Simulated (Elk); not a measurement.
## Which kernel shows the exciton? All-electron spectra of CsBr (Fm-3m)

Can a cheap TDDFT kernel stand in for the Bethe-Salpeter equation in CsBr (Fm-3m)?

Calculated with Elk 11.2.3 (patched build); LDA with a scissors shift, linear response and BSE, all-electron APW+lo.

### 1. Starting point

It takes space group Fm-3m (No. 225, cubic). The conventional cell has a = 7.322 Å, b = 7.322 Å, c = 7.322 Å, α = 90.00°, β = 90.00°, γ = 90.00°. Cs has 6 Br at 3.66 Å nearest. Br has 6 Cs at 3.66 Å nearest. Farther neighbours and most contacts between anions are not listed.

The cell and positions are those that the Materials Project relaxed with its own functionals (PBE, PBE+U or r2SCAN), kept fixed. This is not the form that CsBr usually takes at ambient conditions. Spin-orbit coupling is left out unless a step names it.

### 2. Ground state

Contents of elk.in:

```
tasks
  0

xctype
  3

rgkmax
  8.5

gmaxvr
  18.0

lmaxapw
  10

lmaxo
  8

nxlo
  2

lorbcnd
  .true.

autolinengy
  .true.

tshift
  .false.

ngridk
  6 6 6

swidth
  0.0005

maxscl
  80

sppath
  './'

avec
  -0.0000000000 6.9183535947 6.9183535947
  6.9183535947 -0.0000000000 6.9183535947
  6.9183535947 6.9183535947 -0.0000000000

atoms
  2
  'Cs.in'
  1
  0.0000000000 0.0000000000 0.0000000000
  'Br.in'
  1
  0.5000000000 0.5000000000 0.5000000000
```

Run with:

```sh
$ OMP_NUM_THREADS=4 elk > log
```

Numbers of over 12 decimals in the logs are rounded to 6 here.

Log:

```text
┌─────────────────────────┐
│ Elk code version 11.2.3 │
└─────────────────────────┘

All units are atomic (Hartree, Bohr, etc.)

┌─────────────────────────────────────────────────┐
│ Ground-state run starting from atomic densities │
└─────────────────────────────────────────────────┘

Lattice vectors :
  -0.000000000       6.918353595       6.918353595
   6.918353595      -0.000000000       6.918353595
   6.918353595       6.918353595      -0.000000000

Reciprocal lattice vectors :
 -0.4540954160      0.4540954160      0.4540954160
  0.4540954160     -0.4540954160      0.4540954160
  0.4540954160      0.4540954160     -0.4540954160

Unit cell volume      :    662.2748460
Brillouin zone volume :   0.3745427068

Muffin-tin inner radius fraction :   0.1000000000E-01

Nuclei treated as point charges

Species : 1 (Cs)
 parameters loaded from : Cs.in
 name : caesium
 nuclear charge    :   -55.00000000
 electronic charge :    55.00000000
 atomic mass :    242271.8146
 muffin-tin radius :    2.800000000
 number of radial points in muffin-tin :    697
 inner part over the whole radius :   0.9860525787E-02
 number on inner part of muffin-tin    :    498
 approximate nuclear radius :   0.9115647269E-04
 number of mesh points to nuclear radius :    252
 atomic positions (lattice), magnetic fields (Cartesian) :
  1 :   0.00000000  0.00000000  0.00000000    0.00000000  0.00000000  0.00000000

Species : 2 (Br)
 parameters loaded from : Br.in
 name : bromine
 nuclear charge    :   -35.00000000
 electronic charge :    35.00000000
 atomic mass :    145656.0816
 muffin-tin radius :    2.400000000
 number of radial points in muffin-tin :    497
 inner part over the whole radius :   0.9934012010E-02
 number on inner part of muffin-tin    :    352
 approximate nuclear radius :   0.7858070945E-04
 number of mesh points to nuclear radius :    172
 atomic positions (lattice), magnetic fields (Cartesian) :
  1 :   0.50000000  0.50000000  0.50000000    0.00000000  0.00000000  0.00000000

Total number of atoms per unit cell :    2
Total muffin-tin volume :    149.8581584
 ratio of muffin-tin to unit cell volume :   0.2262778955

Spin treatment :
 spin-unpolarised

Number of Bravais lattice symmetries :   48
Number of crystal symmetries         :   48
Crystal has inversion symmetry
Real symmetric eigensolver will be used

k-point grid :      6     6     6
k-point offset :    0.000000000       0.000000000       0.000000000
k-point set is reduced with full crystal symmetry group
Total number of k-points :       16

Muffin-tin radius times maximum |G+k| :    8.500000000
 using average radius
Maximum |G+k| for APW functions       :    3.269230769
Maximum (1/2)|G+k|²                   :    5.343934911
Maximum |G| for potential and density :    18.00000000
Constant for pseudocharge density :   13
 order of it for each species :   20  20
[...]
│ Loop number : 1 │
└─────────────────┘

Energies :
 Fermi                       :    -0.126170
 sum of occupied eigenvalues :     -6303.3452836726
 electron kinetic            :      10954.975052821
 core electron kinetic       :      10477.678922151
 Coulomb                     :     -21067.451758781
 Coulomb potential           :     -16883.052625477
 nuclear-nuclear             :     -855.73594560801
 electron-nuclear            :     -23549.958134070
 Hartree                     :      3338.2423208968
 Madelung                    :     -12625.925446043
 xc potential                :     -375.26771101607
 exchange                    :     -267.14408066838
 correlation                 :     -8.487089
 electron entropic           :    -0.11865314856843E-11
 total energy                :     -10388.107875418

Difference between fixed linearisation and Fermi energies (dlefe) :  -0.1038275147

Density of states at Fermi energy :   0.2000039395E-06
 (states/Hartree/unit cell)

Estimated indirect band gap :   0.1739562896
 from k-point 13 to k-point 1
Estimated direct band gap   :   0.1743896398
 at k-point 1

Charges :
 core                        :    54.00000000
 valence                     :    36.00000000
 interstitial                :    3.355271489
 muffin-tins (core leakage)
  species : 1 (Cs)
   atom 1                    :    52.94562034     (  0.8951860558E-05)
  species : 2 (Br)
   atom 1                    :    33.69910817     (  0.1718963065E-04)
 total in muffin-tins        :    86.64472851
 total calculated charge     :    89.99996362
 total charge                :    90.00000000
 error                       :   0.3637771542E-04

[... loops left out ...]

┌──────────────────┐
│ Loop number : 15 │
└──────────────────┘

Energies :
 Fermi                       :     0.44307843976539E-02
 sum of occupied eigenvalues :     -6294.3791700446
 electron kinetic            :      10955.220735132
 core electron kinetic       :      10478.101099094
 Coulomb                     :     -21067.348219318
 Coulomb potential           :     -16884.217951526
 nuclear-nuclear             :     -855.73594560801
 electron-nuclear            :     -23548.617607984
 Hartree                     :      3337.0053342744
 Madelung                    :     -12625.239243555
 xc potential                :     -365.38195365114
 exchange                    :     -267.07708675107
 correlation                 :     -8.483082
 electron entropic           :    -0.11327857138678E-11
 total energy                :     -10387.687653009

Difference between fixed linearisation and Fermi energies (dlefe) :  -0.1295256702

Density of states at Fermi energy :   0.2000354846E-06
 (states/Hartree/unit cell)

Estimated indirect band gap :   0.1448107754
 from k-point 1 to k-point 1
Estimated direct band gap   :   0.1448107754
 at k-point 1

Charges :
 core                        :    54.00000000
 valence                     :    36.00000000
 interstitial                :    3.510154883
 muffin-tins (core leakage)
  species : 1 (Cs)
   atom 1                    :    53.00337354     (  0.8736434339E-05)
  species : 2 (Br)
   atom 1                    :    33.48647158     (  0.1713373720E-04)
 total in muffin-tins        :    86.48984512
 total calculated charge     :    89.99996386
 total charge                :    90.00000000
 error                       :   0.3613623960E-04

┌──────────────────────────────┐
│ Self-consistent loop stopped │
└──────────────────────────────┘

Wrote STATE.OUT
```

It took 15 s on 4 threads of Arm Neoverse V1, shared host; peak memory 0.26 GiB; 43 s of CPU time.

Gap 3.94 eV, least direct gap 3.94 eV on this mesh.

### 3. TB09 potential

The TB09 potential is fitted to give wider gaps than a GGA at the cost of a density functional; the difference of the two least direct gaps sets the scissors shift.

elk.in: that of step 2 with these lines changed.

```diff
@@ -4,3 +4,3 @@
 xctype
-  3
+  100 208 12
 
@@ -18,9 +18,3 @@
 
-nxlo
-  2
-
 lorbcnd
-  .true.
-
-autolinengy
   .true.
@@ -37,3 +31,12 @@
 maxscl
-  80
+  35
+
+mixtype
+  3
+
+epspot
+  1.e-5
+
+epsengy
+  1.0
```

Run with:

```sh
$ OMP_NUM_THREADS=4 elk > log
```

Log:

```text
┌─────────────────────────┐
│ Elk code version 11.2.3 │
└─────────────────────────┘

All units are atomic (Hartree, Bohr, etc.)

┌─────────────────────────────────────────────────┐
│ Ground-state run starting from atomic densities │
└─────────────────────────────────────────────────┘

Lattice vectors :
  -0.000000000       6.918353595       6.918353595
   6.918353595      -0.000000000       6.918353595
   6.918353595       6.918353595      -0.000000000

Reciprocal lattice vectors :
 -0.4540954160      0.4540954160      0.4540954160
[...]
valence                     :    36.00000000
 interstitial                :    3.217138364
 muffin-tins (core leakage)
  species : 1 (Cs)
   atom 1                    :    53.12187406     (  0.1121186681E-04)
  species : 2 (Br)
   atom 1                    :    33.66098758     (  0.2078393867E-04)
 total in muffin-tins        :    86.78286164
 total calculated charge     :    89.99995665
 total charge                :    90.00000000
 error                       :   0.4335047535E-04

Tran-Blaha '09 constant c :    1.342854349

┌──────────────────────────────┐
│ Self-consistent loop stopped │
└──────────────────────────────┘

Wrote STATE.OUT
[key lines of the parts left out:]
total energy                :     -10111.570034860
```

It took 86 s on 4 threads; peak memory 0.36 GiB.

Gap 6.71 eV, least direct gap 6.71 eV on this mesh. The potential's own target was not met, but the gap had settled. The shift taken is 2.770 eV.

### 4. Shifted mesh for spectra

Spectra converge faster on a mesh shifted off the symmetry points, so the states are solved again there.

elk.in: that of step 3 with these lines changed.

```diff
@@ -4,3 +4,3 @@
 xctype
-  100 208 12
+  3
 
@@ -18,3 +18,9 @@
 
+nxlo
+  2
+
 lorbcnd
+  .true.
+
+autolinengy
   .true.
@@ -25,3 +31,3 @@
 ngridk
-  6 6 6
+  2 2 2
 
@@ -31,12 +37,9 @@
 maxscl
-  35
+  80
 
-mixtype
-  3
+vkloff
+  0.05 0.15 0.25
 
-epspot
-  1.e-5
-
-epsengy
-  1.0
+nempty
+  10
```

Run with:

```sh
$ OMP_NUM_THREADS=4 elk > log
```

Log:

```text
┌─────────────────────────┐
│ Elk code version 11.2.3 │
└─────────────────────────┘

All units are atomic (Hartree, Bohr, etc.)

┌─────────────────────────────────────────────────┐
│ Ground-state run starting from atomic densities │
└─────────────────────────────────────────────────┘

Lattice vectors :
  -0.000000000       6.918353595       6.918353595
   6.918353595      -0.000000000       6.918353595
   6.918353595       6.918353595      -0.000000000

Reciprocal lattice vectors :
 -0.4540954160      0.4540954160      0.4540954160
[...]
Charges :
 core                        :    54.00000000
 valence                     :    36.00000000
 interstitial                :    3.507224591
 muffin-tins (core leakage)
  species : 1 (Cs)
   atom 1                    :    53.00306258     (  0.8735217172E-05)
  species : 2 (Br)
   atom 1                    :    33.48971283     (  0.1714182872E-04)
 total in muffin-tins        :    86.49277541
 total calculated charge     :    89.99996483
 total charge                :    90.00000000
 error                       :   0.3517417160E-04

┌──────────────────────────────┐
│ Self-consistent loop stopped │
└──────────────────────────────┘

Wrote STATE.OUT
[key lines of the parts left out:]
total energy                :     -10387.687061653
```

Run time: 11 s. Hardware: 4 threads; peak memory 0.26 GiB; 27 s of CPU time.

Gap 4.20 eV, least direct gap 4.20 eV on this mesh.

### 5. Independent particles

The simplest spectrum: a sum over transitions, no local fields.

elk.in: that of step 4 with these lines changed.

```diff
@@ -1,3 +1,4 @@
 tasks
-  0
+  120
+  121
 
@@ -33,8 +34,2 @@
 
-swidth
-  0.0005
-
-maxscl
-  80
-
 vkloff
@@ -44,2 +39,20 @@
   10
+
+swidth
+  0.00551
+
+scissor
+  0.10179
+
+gmaxrf
+  2.5
+
+wplot
+  314 100 0
+  0.0 0.5773
+
+optcomp
+  1 1
+  2 2
+  3 3
```

Run with:

```sh
$ OMP_NUM_THREADS=4 elk > log
```

Log:

```text
┌─────────────────────────────────┐
│ Elk code version 11.2.3 started │
└─────────────────────────────────┘

┌────────────────────┐
│ Current task : 120 │
└────────────────────┘

Info(genpmat): 1 of 8 k-points
Info(genpmat): 4 of 8 k-points
[... further progress lines ...]

Info(writepmat):
 momentum matrix elements written to file PMAT.OUT

┌────────────────────┐
│ Current task : 121 │
└────────────────────┘
Info(dielectric): 2 of 8 k-points
Info(dielectric): 1 of 8 k-points
[... further progress lines ...]

Info(dielectric):
 dielectric tensor written to EPSILON_ij.OUT
 optical conductivity written to SIGMA_ij.OUT
 for components
  i = 1, j = 1
  i = 2, j = 2
  i = 3, j = 3

┌──────────────────┐
│ Elk code stopped │
└──────────────────┘
```

Run time: 1.5 s. Hardware: 4 threads; peak memory 0.2 GiB.

ε(0) = 2.51, tallest peak 5.98 at 9.41 eV.

### 6. RPA with local fields

Local fields come in through the Hartree kernel.

elk.in: that of step 5 with these lines changed.

```diff
@@ -1,4 +1,3 @@
 tasks
-  120
-  121
+  320
 
@@ -47,3 +46,3 @@
 gmaxrf
-  2.5
+  1.5
 
@@ -57,2 +56,5 @@
   3 3
+
+fxctype
+  1
```

Run with:

```sh
$ OMP_NUM_THREADS=4 elk > log
```

Log:

```text
┌─────────────────────────────────┐
│ Elk code version 11.2.3 started │
└─────────────────────────────────┘

┌────────────────────┐
│ Current task : 320 │
└────────────────────┘
Info(tddftlr): 1 of 8 k-points
Info(tddftlr): 3 of 8 k-points
[... further progress lines ...]

Info(tddftlr):
 Dielectric tensor written to EPSILON_TDDFT_ij.OUT
 Inverse written to EPSINV_TDDFT_ij.OUT
 Macroscopic part written to EPSM_TDDFT_ij.OUT
 for components
  i = 1, j = 1
  i = 2, j = 2
  i = 3, j = 3

 Faraday angle parameters Δδ and Δβ written to FARADAY.OUT
 MOKE Kerr angle written to KERR_TDDFT.OUT
 Magnetic linear dichroism (MLD) spectrum written to MLD.OUT

 Note that the q-vector is zero and therefore the head of the
 tensor is a 3 × 3 matrix and the wings are 3 × ngrf matrices

┌──────────────────┐
│ Elk code stopped │
└──────────────────┘
```

The job ended after 2.3 s (4 threads; peak memory 0.23 GiB).

ε(0) = 2.20, tallest peak 4.69 at 9.51 eV.

### 7. Bootstrap kernel

The bootstrap kernel is long-ranged and tied to the screening, and can bind an exciton.

elk.in: that of step 6 with these lines changed.

```diff
@@ -58,3 +58,3 @@
 fxctype
-  1
+  210
```

Run with:

```sh
$ OMP_NUM_THREADS=4 elk > log
```

Log:

```text
┌─────────────────────────────────┐
│ Elk code version 11.2.3 started │
└─────────────────────────────────┘

┌────────────────────┐
│ Current task : 320 │
└────────────────────┘
Info(tddftlr): 1 of 8 k-points
Info(tddftlr): 2 of 8 k-points
[... further progress lines ...]
Info(tddftlr): done 10 bootstrap iterations
 head of matrix v⁻¹⸍² f_xc v⁻¹⸍² :   0.2719931304
  multiplied by -4π gives α :   -3.417966481
Info(tddftlr): done 20 bootstrap iterations
 head of matrix v⁻¹⸍² f_xc v⁻¹⸍² :   0.2719375093
  multiplied by -4π gives α :   -3.417267526

Info(tddftlr):
 Dielectric tensor written to EPSILON_TDDFT_ij.OUT
 Inverse written to EPSINV_TDDFT_ij.OUT
 Macroscopic part written to EPSM_TDDFT_ij.OUT
 for components
  i = 1, j = 1
  i = 2, j = 2
  i = 3, j = 3

 Faraday angle parameters Δδ and Δβ written to FARADAY.OUT
 MOKE Kerr angle written to KERR_TDDFT.OUT
 Magnetic linear dichroism (MLD) spectrum written to MLD.OUT

 Note that the q-vector is zero and therefore the head of the
 tensor is a 3 × 3 matrix and the wings are 3 × ngrf matrices

┌──────────────────┐
│ Elk code stopped │
└──────────────────┘
```

Wall time 2.7 s (4 threads); peak memory 0.23 GiB.

ε(0) = 2.60, tallest peak 6.48 at 9.21 eV.

### 8. Adiabatic LDA kernel

A local kernel lacks the 1/q² term that binds excitons in a solid.

elk.in: that of step 7 with these lines changed.

```diff
@@ -58,3 +58,3 @@
 fxctype
-  210
+  3
```

Run with:

```sh
$ OMP_NUM_THREADS=4 elk > log
```

Log:

```text
┌─────────────────────────────────┐
│ Elk code version 11.2.3 started │
└─────────────────────────────────┘

┌────────────────────┐
│ Current task : 320 │
└────────────────────┘
Info(tddftlr): 1 of 8 k-points
Info(tddftlr): 2 of 8 k-points
[... further progress lines ...]

Info(tddftlr):
 Dielectric tensor written to EPSILON_TDDFT_ij.OUT
 Inverse written to EPSINV_TDDFT_ij.OUT
 Macroscopic part written to EPSM_TDDFT_ij.OUT
 for components
  i = 1, j = 1
  i = 2, j = 2
  i = 3, j = 3

 Faraday angle parameters Δδ and Δβ written to FARADAY.OUT
 MOKE Kerr angle written to KERR_TDDFT.OUT
 Magnetic linear dichroism (MLD) spectrum written to MLD.OUT

 Note that the q-vector is zero and therefore the head of the
 tensor is a 3 × 3 matrix and the wings are 3 × ngrf matrices

┌──────────────────┐
│ Elk code stopped │
└──────────────────┘
```

Elapsed: 6.9 s, on 4 threads; peak memory 0.23 GiB.

ε(0) = 2.30, tallest peak 4.42 at 9.46 eV.

### 9. Inverse dielectric matrix

The static inverse dielectric matrix screens the electron-hole attraction in the next steps.

elk.in: that of step 8 with these lines changed.

```diff
@@ -1,3 +1,3 @@
 tasks
-  320
+  180
 
@@ -46,3 +46,3 @@
 gmaxrf
-  1.5
+  2.5
 
@@ -56,5 +56,2 @@
   3 3
-
-fxctype
-  3
```

Run with:

```sh
$ OMP_NUM_THREADS=4 elk > log
```

Log:

```text
┌─────────────────────────────────┐
│ Elk code version 11.2.3 started │
└─────────────────────────────────┘

┌────────────────────┐
│ Current task : 180 │
└────────────────────┘

Info(epsinv): 1 of 3 q-points
Info(epsinv): 2 of 3 q-points
Info(epsinv): 3 of 3 q-points

Info(writeepsinv):
 inverse RPA dielectric function, ϵ⁻¹(G,G',q,w), written to EPSINV.OUT

┌──────────────────┐
│ Elk code stopped │
└──────────────────┘
```

Wall time 12 s (4 threads); peak memory 0.23 GiB; 45 s of CPU time.

### 10. BSE

Light makes an electron and a hole together. The Bethe-Salpeter equation adds their screened attraction and their exchange, in a window of bands around the gap.

elk.in: that of step 9 with these lines changed.

```diff
@@ -1,3 +1,5 @@
 tasks
-  180
+  185
+  186
+  187
 
@@ -57,2 +59,8 @@
 
+nvbse
+  3
+
+ncbse
+  3
+
 sppath
```

Run with:

```sh
$ OMP_NUM_THREADS=4 elk > log
```

Log:

```text
┌─────────────────────────────────┐
│ Elk code version 11.2.3 started │
└─────────────────────────────────┘

┌────────────────────┐
│ Current task : 185 │
└────────────────────┘

Info(writehmlbse): setting up BSE Hamiltonian matrix
Info(hmlxbse): 1 of 8 k-points
Info(hmlxbse): 2 of 8 k-points
[... further progress lines ...]

Info(writehmlbse): BSE Hamiltonian matrix written to HMLBSE.OUT

┌────────────────────┐
│ Current task : 186 │
└────────────────────┘
Info(writeevbse): diagonalising the BSE Hamiltonian matrix

Info(writeevbse):
 BSE eigenvectors and eigenvalues written to EVBSE.OUT
 BSE eigenvalues written to EIGVAL_BSE.OUT

┌────────────────────┐
│ Current task : 187 │
└────────────────────┘

Info(dielectric_bse):
 dielectric tensor written to EPSILON_BSE_ij.OUT
 for components
  i = 1, j = 1
  i = 2, j = 2
  i = 3, j = 3

┌──────────────────┐
│ Elk code stopped │
└──────────────────┘
```

Run time: 3.2 s. Hardware: 4 threads; peak memory 0.23 GiB; 11 s of CPU time.

ε(0) = 1.78, tallest peak 4.92 at 5.15 eV; lowest state 5.152 eV.

The ε₂, BSE has structure finer than the step of the table below, so its rows give means over 0.5 eV, whole bins alone (the curve runs from 0 to 15.7 eV). Peaks (eV: height): 5.15: 4.92, 6.15: 2.46, 7.15: 3.32, 9.11: 1.67.

Broadening 0.15 eV; scissors 2.77 eV from TB09; shifted mesh; transition window only; mean of xx, yy and zz. Limits: finite bands, cutoff and mesh; coarse k mesh; exciton not shown settled in the k mesh. Table of ε₂, BSE by photon energy; means over each step:

```tsv
photon energy (eV)	ε₂, BSE
0.5	0.00320
1.0	0.00670
1.5	0.0109
2.0	0.0164
2.5	0.0243
3.0	0.0369
3.5	0.0604
4.0	0.115
4.5	0.326
5.0	2.66
5.5	1.90
6.0	1.82
6.5	0.901
7.0	1.96
7.5	2.00
8.0	1.17
8.5	0.553
9.0	1.09
9.5	0.443
10.0	0.109
10.5	0.0477
11.0	0.0298
11.5	0.0211
12.0	0.0159
12.5	0.0124
13.0	0.0100
13.5	0.00828
14.0	0.00695
14.5	0.00591
15.0	0.00508
```

### 11. BSE, triplet (no exchange term)

elk.in: that of step 10 with these lines changed.

```diff
@@ -65,2 +65,5 @@
 
+hxbse
+  .false.
+
 sppath
```

Run with:

```sh
$ OMP_NUM_THREADS=4 elk > log
```

Log:

```text
┌─────────────────────────────────┐
│ Elk code version 11.2.3 started │
└─────────────────────────────────┘

┌────────────────────┐
│ Current task : 185 │
└────────────────────┘

Info(writehmlbse): setting up BSE Hamiltonian matrix
Info(hmldbse): 1 of 8 k-points
Info(hmldbse): 2 of 8 k-points
[... further progress lines ...]

Info(writehmlbse): BSE Hamiltonian matrix written to HMLBSE.OUT

┌────────────────────┐
│ Current task : 186 │
└────────────────────┘
Info(writeevbse): diagonalising the BSE Hamiltonian matrix

Info(writeevbse):
 BSE eigenvectors and eigenvalues written to EVBSE.OUT
 BSE eigenvalues written to EIGVAL_BSE.OUT

┌────────────────────┐
│ Current task : 187 │
└────────────────────┘

Info(dielectric_bse):
 dielectric tensor written to EPSILON_BSE_ij.OUT
 for components
  i = 1, j = 1
  i = 2, j = 2
  i = 3, j = 3

┌──────────────────┐
│ Elk code stopped │
└──────────────────┘
```

Elapsed: 2.9 s, on 4 threads; peak memory 0.23 GiB.

The lowest triplet lies at 5.055 eV; without spin-orbit coupling triplets are dark, so no spectrum is read.

[end of part 1 of 2]

[Paths, hosts, dates, memory and timing lines, banners, echoed tables and standing remarks are left out of the program output.]

[Logs are printed without paths, hosts, clocks, repeated set-up lines and the standing remarks that a program may print on its own settings, such as how far it seeks lower states.]

[Runs of the session that timed out or met a known fault of the program may be left out.]

[Hosts, paths, dates, database ids (printed as entryN), source tags and the programs' standing remarks are cut or masked in the printed files.]
